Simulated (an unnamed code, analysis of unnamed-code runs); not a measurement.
# Calculated records

## Al2CoO4 (Fd-3m): does an added hole stay on O?

The cell holds 56 atoms: 16 Al, 8 Co and 32 O. Its edges and angles: a = 8.112 Å, b = 8.112 Å, c = 8.112 Å, α = 90.0°, β = 90.0°, γ = 90.0°. It derives from Al2CoO4 (space group Fd-3m). Nearest the centre at fractional (0.750, 0.361, 0.750): O31 at 1.24 Å, O55 at 1.32 Å, Al11 at 1.45 Å, Al7 at 1.45 Å, O43 at 2.17 Å, O47 at 2.17 Å, Al3 at 2.39 Å, Al15 at 2.41 Å. The cell carries charge +1.

- method: plane-wave PAW DFT, PBEsol+U; relaxation of all atoms of a supercell at fixed charge in a uniform background; PAW set soft_1 (and 2 further levels or steps)
- program: the unnamed code and analysis of the unnamed code runs 0.2.0
- settings of one run: cutoff 420 eV, 1×1×1 k-mesh, smearing width 0.01 eV, sites (54, 30), host order antiferromagnetic in the unit cell, high spin, PAW set soft 1, cell from the host's, relaxed in a run of its own, Hubbard terms Co d U_eff 5 eV; O p U_eff 6 eV
- cost: 2 runs, 1.7 min in all on 4 threads of AMD EPYC 9B45 (Zen 5), shared host (the runs of this entry)
- notes: In doubt: warnings of the run leave room for a lower electronic state (unnamed code), so energies may not be the lowest and differences between runs may mislead. The cell carries charge +1 in a uniform background. The run is spin-polarised, with a total moment of 1.00 μB a cell (absolute 24.89). One k-point samples the zone, so gaps and level spacings can miss the band edges. The program’s warnings: earlier solves read negative and negative dielectric reading. What this leaves open: sampling at the zone centre alone can move energies of charged and open-shell states by tenths of an eV or more in cells of this size; the images are only 8.1 Å apart; gap and trapping depend on the U chosen (Co d 5.0 eV, O p 6.0 eV).
- carrier trapped on the chosen site: no
- size of the moment change on that site: 0.11 μB

With PBEsol+U (5, 6 eV) (Co d 5.0 eV, O p 6.0 eV) the hole does not stay on the chosen O atom: it is spread over 3.8 atoms in effect, so no hop between such sites was computed. The magnetic order was assumed and need not be the ground state; parallel spins on neighbours help a carrier to spread. The search for lower electronic states was switched off. The largest change of moment is on Co, not on O: at this level the hole prefers other orbitals than those of the trial site.

[Hosts, paths, dates, database ids (printed as entryN), source tags and the programs' standing remarks are cut or masked in the printed files.]
